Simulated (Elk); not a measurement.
# How NaScSe2 absorbs and reflects light

Aim: the dielectric function of NaScSe2, and the optical constants that follow from it.

Method: DFT, PBE, all-electron APW+lo, Dirac cores, scalar-relativistic bands, independent-particle optical response without local fields, in Elk 11.2.3 (patched build).

## 1. Set-up

Symmetry: R-3m, No. 166, trigonal system. Conventional cell: a = 3.919 Å, b = 3.919 Å, c = 20.708 Å, α = 90.00°, β = 90.00°, γ = 120.00°. Nearest to Se lie 3 Sc at 2.72 Å and 3 Na at 2.98 Å. Sc has 6 Se at 2.72 Å nearest. Nearest to Na lie 6 Se at 2.98 Å. Farther neighbours and most contacts between anions are not listed.

## 2. Ground state

First the ground state: is it a metal or has it a gap?

This step: DFT, PBE, all-electron APW+lo, Dirac cores, scalar-relativistic bands, ground state (Elk 11.2.3 (patched build)).

elk.in

```
tasks
  0
  120

xctype
  20

nempty
  14

lorbcnd
  .true.

rgkmax
  7.0

swidth
  0.0018375

maxscl
  100

epsengy
  1e-05

sppath
  './'

avec
  3.703012762103 2.137935415013 13.044155828671
  -3.703012762103 2.137935415013 13.044155828671
  0.000000000000 -4.275870830025 13.044155828671

atoms
  3
  'Se.in'
  2
  0.760420000000 0.760420000000 0.760420000000   0.000 0.000 0.000
  0.239580000000 0.239580000000 0.239580000000   0.000 0.000 0.000
  'Sc.in'
  1
  0.500000000000 0.500000000000 0.500000000000   0.000 0.000 0.000
  'Na.in'
  1
  0.000000000000 0.000000000000 0.000000000000   0.000 0.000 0.000

ngridk
  6 6 6
```

Started as:

```
$ OMP_NUM_THREADS=2 elk
```

Numbers of over 12 decimals in the logs are rounded to 6 here.

Output:

```text
┌─────────────────────────┐
│ Elk code version 11.2.3 │
└─────────────────────────┘

All units are atomic (Hartree, Bohr, etc.)

┌─────────────────────────────────────────────────┐
│ Ground-state run starting from atomic densities │
└─────────────────────────────────────────────────┘

Lattice vectors :
   3.703012762       2.137935415       13.04415583
  -3.703012762       2.137935415       13.04415583
   0.000000000      -4.275870830       13.04415583

Reciprocal lattice vectors :
  0.8483882869      0.4898172058      0.1605619505
 -0.8483882869      0.4898172058      0.1605619505
  0.1333073706E-16 -0.9796344116      0.1605619505

Unit cell volume      :    619.6080036
Brillouin zone volume :   0.4003341016

Muffin-tin inner radius fraction :   0.1000000000E-01

Nuclei treated as point charges

Species : 1 (Se)
 parameters loaded from : Se.in
 name : selenium
 nuclear charge    :   -34.00000000
 electronic charge :    34.00000000
 atomic mass :    143935.2749
 muffin-tin radius :    2.400000000
 number of radial points in muffin-tin :    993
 inner part over the whole radius :   0.9976188588E-02
 number on inner part of muffin-tin    :    703
 approximate nuclear radius :   0.7785908700E-04
 number of mesh points to nuclear radius :    342
 atomic positions (lattice), magnetic fields (Cartesian) :
  1 :   0.26042000  0.26042000  0.26042000    0.00000000  0.00000000  0.00000000
  2 :  -0.26042000 -0.26042000 -0.26042000    0.00000000  0.00000000  0.00000000

Species : 2 (Sc)
 parameters loaded from : Sc.in
 name : scandium
 nuclear charge    :   -21.00000000
 electronic charge :    21.00000000
 atomic mass :    81949.61073
 muffin-tin radius :    2.400000000
 number of radial points in muffin-tin :    993
 inner part over the whole radius :   0.9898716403E-02
 number on inner part of muffin-tin    :    698
 approximate nuclear radius :   0.6711386133E-04
 number of mesh points to nuclear radius :    323
 atomic positions (lattice), magnetic fields (Cartesian) :
  1 :   0.00000000  0.00000000  0.00000000    0.00000000  0.00000000  0.00000000

Species : 3 (Na)
 parameters loaded from : Na.in
 name : sodium
 nuclear charge    :   -11.00000000
 electronic charge :    11.00000000
 atomic mass :    41907.78703
 muffin-tin radius :    2.200000000
 number of radial points in muffin-tin :    793
 inner part over the whole radius :   0.9883648912E-02
 number on inner part of muffin-tin    :    551
 approximate nuclear radius :   0.5574345702E-04
 number of mesh points to nuclear radius :    238
 atomic positions (lattice), magnetic fields (Cartesian) :
  1 :   0.50000000  0.50000000  0.50000000    0.00000000  0.00000000  0.00000000

Total number of atoms per unit cell :    4
Total muffin-tin volume :    218.3197455
 ratio of muffin-tin to unit cell volume :   0.3523513967

Spin treatment :
 spin-unpolarised

Number of Bravais lattice symmetries :   12
Number of crystal symmetries         :   12
Crystal has inversion symmetry
Real symmetric eigensolver will be used

k-point grid :      6     6     6
k-point offset :    0.000000000       0.000000000       0.000000000
k-point set is reduced with full crystal symmetry group
Total number of k-points :       32

Muffin-tin radius times maximum |G+k| :    7.000000000
 using average radius
Maximum |G+k| for APW functions       :    2.978723404
Maximum (1/2)|G+k|²                   :    4.436396560
Maximum |G| for potential and density :    12.00000000
Constant for pseudocharge density :    7
 order of it for each species :   14  14  14
 order of it for pair densities of each species (exact exchange by exxq0 0: 14) :   10  10   8
Radial integration step length :    1

G-vector grid sizes :     54    54    54
Number of G-vectors :    18067

Maximum angular momentum used for
 APW functions            :    8
 outer part of muffin-tin :    6
 inner part of muffin-tin :    2

Total nuclear charge    :   -100.0000000
Total core charge       :    48.00000000
Total valence charge    :    52.00000000
Total excess charge     :    0.000000000
Total electronic charge :    100.0000000

Effective Wigner radius, rₛ :    1.139399794

Number of empty states         :     56
Total number of valence states :     83
Total number of core states    :     48

Conduction state local-orbitals added automatically
Third-order local-orbitals added for an l without core states : F
Total number of local-orbitals :    247

Exchange-correlation functional :     20     0     0
 Perdew-Burke-Ernzerhof, Phys. Rev. Lett. 77, 3865 (1996)
 gradient requirement :    1
 generalised gradient approximation (GGA)

Smearing type :    3
 Fermi-Dirac
Smearing width :   0.1837500000E-02
Effective electronic temperature (K) :    580.2366081

Mixing type :    3
 Broyden mixing, J. Phys. A: Math. Gen. 17, L317 (1984)

Kohn-Sham potential initialised from atomic data

┌──────────────────────────────┐
│ Self-consistent loop started │
└──────────────────────────────┘

┌─────────────────┐
│ Loop number : 1 │
└─────────────────┘

Energies :
 Fermi                       :     0.63011822556884E-01
 sum of occupied eigenvalues :     -3356.0162311988
 electron kinetic            :      5910.3244586852
 core electron kinetic       :      5388.3076676173
 Coulomb                     :     -11468.717439999
 Coulomb potential           :     -8956.9041081169
 nuclear-nuclear             :     -693.50086208944
 electron-nuclear            :     -12607.511274776
 Hartree                     :      1832.2946968668
 Madelung                    :     -6990.2653859402
 xc potential                :     -309.43658176716
 exchange                    :     -225.05183928409
 correlation                 :     -4.621675
 electron entropic           :    -0.88583482953589E-11
 total energy                :     -5788.0664958162

Density of states at Fermi energy :   0.1222565244E-06
 (states/Hartree/unit cell)

Estimated indirect band gap :   0.7351813145E-01
 from k-point 1 to k-point 13
Estimated direct band gap   :   0.1059067096
 at k-point 1

Charges :
 core                        :    48.00000000
 valence                     :    52.00000000
 interstitial                :    5.668435145
 muffin-tins (core leakage)
  species : 1 (Se)
   atom 1                    :    32.74196136     (  0.5854398055E-04)
   atom 2                    :    32.74196136     (  0.5854398055E-04)
  species : 2 (Sc)
   atom 1                    :    18.82505206     ( -0.2162928645E-06)
  species : 3 (Na)
   atom 1                    :    10.02259008     ( -0.9715865668E-07)
 total in muffin-tins        :    94.33156485
 total calculated charge     :    99.99900622
 total charge                :    100.0000000
 error                       :   0.9937835920E-03

┌─────────────────┐
│ Loop number : 2 │
└─────────────────┘

Energies :
 Fermi                       :     0.63984129792859E-01
 sum of occupied eigenvalues :     -3355.9134094508
 electron kinetic            :      5909.2102854284
 core electron kinetic       :      5387.6991901067
 Coulomb                     :     -11468.697585349
 Coulomb potential           :     -8956.9246661297
 nuclear-nuclear             :     -693.50086208944
 electron-nuclear            :     -12607.450903295
 Hartree                     :      1832.2541800352
 Madelung                    :     -6990.2352522844
 xc potential                :     -308.19902874944
 exchange                    :     -225.05098785025
 correlation                 :     -4.621714
 electron entropic           :    -0.10170292071614E-10
 total energy                :     -5789.1600019082

Density of states at Fermi energy :   0.1411391268E-06
 (states/Hartree/unit cell)

Estimated indirect band gap :   0.7288039602E-01
 from k-point 1 to k-point 13
Estimated direct band gap   :   0.1050507677
 at k-point 1

Charges :
 core                        :    48.00000000
 valence                     :    52.00000000
 interstitial                :    5.670159279
 muffin-tins (core leakage)
  species : 1 (Se)
   atom 1                    :    32.73855105     (  0.5856441335E-04)
   atom 2                    :    32.73855105     (  0.5856441335E-04)
  species : 2 (Sc)
   atom 1                    :    18.82992283     ( -0.2162958435E-06)
  species : 3 (Na)
   atom 1                    :    10.02281580     ( -0.9715865534E-07)
 total in muffin-tins        :    94.32984072
 total calculated charge     :    99.99900589
 total charge                :    100.0000000
 error                       :   0.9941117191E-03

RMS change in Kohn-Sham potential (target) :   0.5141994223     (  0.1000000000E-05)
Absolute change in total energy (target)   :    1.093506092     (  0.1000000000E-04)

[... 13 loops left out ...]

┌──────────────────┐
│ Loop number : 16 │
└──────────────────┘

Energies :
 Fermi                       :     0.161910
 sum of occupied eigenvalues :     -3345.7514076455
 electron kinetic            :      5910.1526543163
 core electron kinetic       :      5387.6556205288
 Coulomb                     :     -11467.856683099
 Coulomb potential           :     -8957.4431227610
 nuclear-nuclear             :     -693.50086208944
 electron-nuclear            :     -12605.210899805
 Hartree                     :      1830.8550787958
 Madelung                    :     -6989.1351217183
 xc potential                :     -298.46093920084
 exchange                    :     -225.03791966634
 correlation                 :     -4.622835
 electron entropic           :    -0.81929934668417E-08
 total energy                :     -5787.3647835197

Density of states at Fermi energy :   0.1688158585E-03
 (states/Hartree/unit cell)

Estimated indirect band gap :   0.4654285421E-01
 from k-point 1 to k-point 13
Estimated direct band gap   :   0.7108078545E-01
 at k-point 1

Charges :
 core                        :    48.00000000
 valence                     :    52.00000000
 interstitial                :    5.711179166
 muffin-tins (core leakage)
  species : 1 (Se)
   atom 1                    :    32.60329638     (  0.5875876851E-04)
   atom 2                    :    32.60329638     (  0.5875876851E-04)
  species : 2 (Sc)
   atom 1                    :    19.04112595     ( -0.2163634143E-06)
  species : 3 (Na)
   atom 1                    :    10.04110212     ( -0.9715865490E-07)
 total in muffin-tins        :    94.28882083
 total calculated charge     :    99.99901835
 total charge                :    100.0000000
 error                       :   0.9816503238E-03

RMS change in Kohn-Sham potential (target) :   0.3601643499E-07 (  0.1000000000E-05)
Absolute change in total energy (target)   :   0.9247675735E-05 (  0.1000000000E-04)

Convergence targets achieved

┌──────────────────┐
│ Loop number : 17 │
└──────────────────┘

Energies :
 Fermi                       :     0.161910
 sum of occupied eigenvalues :     -3345.7514066767
 electron kinetic            :      5910.1526551313
 core electron kinetic       :      5387.6556208977
 Coulomb                     :     -11467.856682939
 Coulomb potential           :     -8957.4431224843
 nuclear-nuclear             :     -693.50086208944
 electron-nuclear            :     -12605.210899674
 Hartree                     :      1830.8550788243
 Madelung                    :     -6989.1351216973
 xc potential                :     -298.46093932373
 exchange                    :     -225.03791966328
 correlation                 :     -4.622835
 electron entropic           :    -0.81930080408737E-08
 total energy                :     -5787.3647825434

Density of states at Fermi energy :   0.1688161823E-03
 (states/Hartree/unit cell)

Estimated indirect band gap :   0.4654284696E-01
 from k-point 1 to k-point 13
Estimated direct band gap   :   0.7108077826E-01
 at k-point 1

Charges :
 core                        :    48.00000000
 valence                     :    52.00000000
 interstitial                :    5.711179129
 muffin-tins (core leakage)
  species : 1 (Se)
   atom 1                    :    32.60329638     (  0.5875876763E-04)
   atom 2                    :    32.60329638     (  0.5875876763E-04)
  species : 2 (Sc)
   atom 1                    :    19.04112599     ( -0.2163653967E-06)
  species : 3 (Na)
   atom 1                    :    10.04110212     ( -0.9715865845E-07)
 total in muffin-tins        :    94.28882087
 total calculated charge     :    99.99901835
 total charge                :    100.0000000
 error                       :   0.9816503655E-03

┌──────────────────────────────┐
│ Self-consistent loop stopped │
└──────────────────────────────┘

Wrote STATE.OUT
```

The job ended after 46 s (2 threads of AMD EPYC 9R45, shared host; peak memory 0.15 GiB; 70 s of CPU time).

Read-outs, printed or worked out from the files:

```
total energy           : -5787 Ha
Fermi energy           : 4.406 eV
DOS at the Fermi level : 6.20e-6 states/eV/cell
gap on the k-mesh      : 1.266 eV
direct gap on the mesh : 1.934 eV
```

There is a gap, 1.27 eV on this mesh (points off the mesh can give less), so no carriers' term is needed.

## 3. Independent particles

With the density converged, the vertical transitions are summed over the zone.

This step: DFT, PBE, all-electron APW+lo, Dirac cores, scalar-relativistic bands, independent-particle optical response without local fields (Elk 11.2.3 (patched build)).

elk.in: that of step 2 with these lines changed.

```diff
@@ -1,4 +1,7 @@
 tasks
-  0
-  120
+  121
+
+optcomp
+  1 1
+  3 3
 
@@ -17,9 +20,7 @@
 swidth
-  0.0018375
+  0.0110248
 
-maxscl
-  100
-
-epsengy
-  1e-05
+wplot
+  400 100 0
+  0.0 0.55124
```

Started as:

```
$ OMP_NUM_THREADS=2 elk
```

Output:

```text
┌─────────────────────────────────┐
│ Elk code version 11.2.3 started │
└─────────────────────────────────┘

Info(readinput): the functional depends on the density's gradient
 muffin-tin radial points multiplied by    2.00000
 (not where nrmtscf is given)

┌────────────────────┐
│ Current task : 121 │
└────────────────────┘

Info(findsymcrys): atomic basis shift (lattice) :
  0.5000000000      0.5000000000      0.5000000000
See GEOMETRY.OUT for new atomic positions

Info(dielectric):
 dielectric tensor written to EPSILON_ij.OUT
 optical conductivity written to SIGMA_ij.OUT
 for components
  i = 1, j = 1
  i = 3, j = 3

┌──────────────────┐
│ Elk code stopped │
└──────────────────┘
```

Elapsed: 6.1 s, on 2 threads; peak memory 0.06 GiB; 12 s of CPU time.

Read-outs, printed or worked out from the files:

| Item | Value |
| --- | --- |
| electronic dielectric constant ε∞, mean over x, y and z (by symmetry where fewer were run) | 8.387 |

The Im ε has structure finer than the step of the table below, so its rows give means over 0.5 eV, whole bins alone (the curve runs from 0 to 15.0 eV). Peaks (eV: height): E ∥ x 2.48: 10.5, 4.01: 8.27; E ∥ z 4.39: 8.04, 6.94: 6.91.

Sum at mesh points, not converged in k; values under the direct gap are tails of Lorentzian lines. The Im ε by photon energy; means over each step:

| photon energy (eV) | E ∥ x | E ∥ z |
| --- | --- | --- |
| 0.5 | 0.252 | 0.0954 |
| 1.0 | 0.658 | 0.221 |
| 1.5 | 1.78 | 0.446 |
| 2.0 | 5.62 | 1.07 |
| 2.5 | 9.78 | 3.05 |
| 3.0 | 6.24 | 4.43 |
| 3.5 | 6.21 | 4.64 |
| 4.0 | 8.14 | 6.71 |
| 4.5 | 7.85 | 7.70 |
| 5.0 | 7.26 | 6.99 |
| 5.5 | 5.70 | 6.36 |
| 6.0 | 4.50 | 5.69 |
| 6.5 | 4.23 | 5.81 |
| 7.0 | 4.36 | 6.61 |
| 7.5 | 4.44 | 5.47 |
| 8.0 | 4.00 | 3.83 |
| 8.5 | 3.83 | 3.21 |
| 9.0 | 3.87 | 2.99 |
| 9.5 | 3.41 | 2.79 |
| 10.0 | 3.12 | 2.75 |
| 10.5 | 2.56 | 2.74 |
| 11.0 | 2.09 | 2.48 |
| 11.5 | 1.65 | 2.15 |
| 12.0 | 1.38 | 1.61 |
| 12.5 | 1.19 | 1.21 |
| 13.0 | 1.05 | 1.01 |
| 13.5 | 0.931 | 0.901 |
| 14.0 | 0.752 | 0.790 |
| 14.5 | 0.672 | 0.705 |

Sum at mesh points, not converged in k. Reflectivity at normal incidence against photon energy; read off at these points:

| photon energy (eV) | E ∥ x (%) | E ∥ z (%) |
| --- | --- | --- |
| 0.00 | 25.3 | 19.9 |
| 0.50 | 25.7 | 20.1 |
| 1.00 | 27.0 | 20.8 |
| 1.50 | 29.8 | 22.0 |
| 2.00 | 34.2 | 24.2 |
| 2.40 | 37.2 | 26.7 |
| 2.50 | 37.0 | 27.2 |
| 3.00 | 26.6 | 26.1 |
| 3.50 | 28.2 | 26.5 |
| 4.00 | 32.7 | 30.2 |
| 4.50 | 33.3 | 31.8 |
| 5.00 | 34.0 | 30.5 |
| 5.14 | 34.8 | 30.1 |
| 5.50 | 31.3 | 28.9 |
| 6.00 | 28.2 | 27.8 |
| 6.50 | 24.1 | 27.6 |
| 7.00 | 24.6 | 34.5 |
| 7.50 | 27.3 | 37.0 |
| 7.72 | 27.6 | 38.2 |
| 7.88 | 27.8 | 37.5 |
| 8.00 | 27.6 | 35.9 |
| 8.50 | 26.4 | 30.5 |
| 9.00 | 29.6 | 27.9 |
| 9.50 | 31.1 | 26.0 |
| 10.00 | 33.9 | 26.1 |
| 10.50 | 34.8 | 28.4 |
| 11.00 | 38.5 | 31.3 |
| 11.10 | 38.8 | 31.7 |
| 11.50 | 37.6 | 34.6 |
| 12.00 | 36.3 | 39.8 |
| 12.11 | 35.7 | 40.3 |
| 12.50 | 36.1 | 38.3 |
| 13.00 | 32.9 | 35.5 |
| 13.50 | 33.5 | 32.2 |
| 13.88 | 34.6 | 31.9 |
| 14.00 | 34.3 | 31.4 |
| 14.50 | 30.4 | 28.7 |

Sum at mesh points, not converged in k; values under the direct gap are tails of Lorentzian lines. The loss function −Im 1/ε at q → 0 by energy loss; read off at these points:

| energy loss (eV) | E ∥ x | E ∥ z |
| --- | --- | --- |
| 0.0 | 0 | 0 |
| 0.5 | 0.00282 | 0.00198 |
| 1.0 | 0.00634 | 0.00425 |
| 1.5 | 0.0124 | 0.00741 |
| 2.0 | 0.0289 | 0.0137 |
| 2.5 | 0.0621 | 0.0314 |
| 3.0 | 0.108 | 0.0591 |
| 3.5 | 0.0764 | 0.0566 |
| 4.0 | 0.0912 | 0.0677 |
| 4.5 | 0.114 | 0.0969 |
| 5.0 | 0.129 | 0.118 |
| 5.5 | 0.178 | 0.137 |
| 6.0 | 0.225 | 0.165 |
| 6.5 | 0.219 | 0.153 |
| 7.0 | 0.220 | 0.145 |
| 7.5 | 0.223 | 0.175 |
| 8.0 | 0.251 | 0.242 |
| 8.5 | 0.260 | 0.298 |
| 9.0 | 0.252 | 0.322 |
| 9.5 | 0.283 | 0.356 |
| 10.0 | 0.284 | 0.363 |
| 10.5 | 0.329 | 0.348 |
| 11.0 | 0.349 | 0.362 |
| 11.5 | 0.427 | 0.378 |
| 12.0 | 0.521 | 0.410 |
| 12.5 | 0.590 | 0.544 |
| 13.0 | 0.728 | 0.693 |
| 13.5 | 0.802 | 0.859 |
| 14.0 | 0.986 | 1.01 |
| 14.5 | 1.21 | 1.20 |

At chosen wavelengths:

| wavelength (nm) | n x | k x | R (%) x | 1/α x | n z | k z | R (%) z | 1/α z |
| --- | --- | --- | --- | --- | --- | --- | --- | --- |
| 1550 | 3.11 | 0.072 | 26.4 | 1.7 µm | 2.65 | 0.031 | 20.4 | 4.0 µm |
| 800 | 3.42 | 0.272 | 30.2 | 234 nm | 2.77 | 0.084 | 22.1 | 759 nm |
| 633 | 3.64 | 0.703 | 33.9 | 72 nm | 2.91 | 0.160 | 23.9 | 315 nm |
| 532 | 3.54 | 1.364 | 37.0 | 31 nm | 3.06 | 0.343 | 26.3 | 123 nm |
| 405 | 2.45 | 1.143 | 25.8 | 28 nm | 2.82 | 0.775 | 25.8 | 42 nm |
| 248 | 2.12 | 1.767 | 34.0 | 11 nm | 2.33 | 1.526 | 30.5 | 13 nm |
| 193 | 1.64 | 1.274 | 23.7 | 12 nm | 2.01 | 1.399 | 27.0 | 11 nm |

Below the direct gap, k and the depth come from the tails of the Lorentzian lines, not from transitions.

Rows near the edge hang on the gap, which this functional as a rule makes too small, and phonon-assisted absorption is left out.

## 4. Results

* electronic dielectric constant ε∞, mean over x, y and z (by symmetry where fewer were run) (independent particles): 8.39

**Reading.** At this level (PBE, independent particles) NaScSe2 has a mean ε∞ = 8.39 and n = 3.11 at 1550 nm (E ∥ x). On the mesh the gap is 1.27 eV and the least direct gap 1.93 eV, so on this mesh the band edges lie at different points. The static values by axis are 9.17 (x), 6.82 (z). Excitons and phonon-assisted transitions are missing, and so are local fields; PBE gaps are as a rule too small, which pulls the onset down and ε∞ up. The sum runs over mesh points 0.31 Å⁻¹ apart with no interpolation, so peaks are partly noise of the mesh, and static values can be far off. Besides steps told in other documents, this task had 1 step that the program refused or didn't finish; those not told in a step above aren't shown.

[Machine, clock and banner lines and Python warnings are left out of the logs.]

[Logs are printed without paths, hosts, clocks, repeated set-up lines and the standing remarks that a program may print on its own settings, such as how far it seeks lower states.]

[Hosts, paths, dates, database ids (printed as entryN), source tags and the programs' standing remarks are cut or masked in the printed files.]
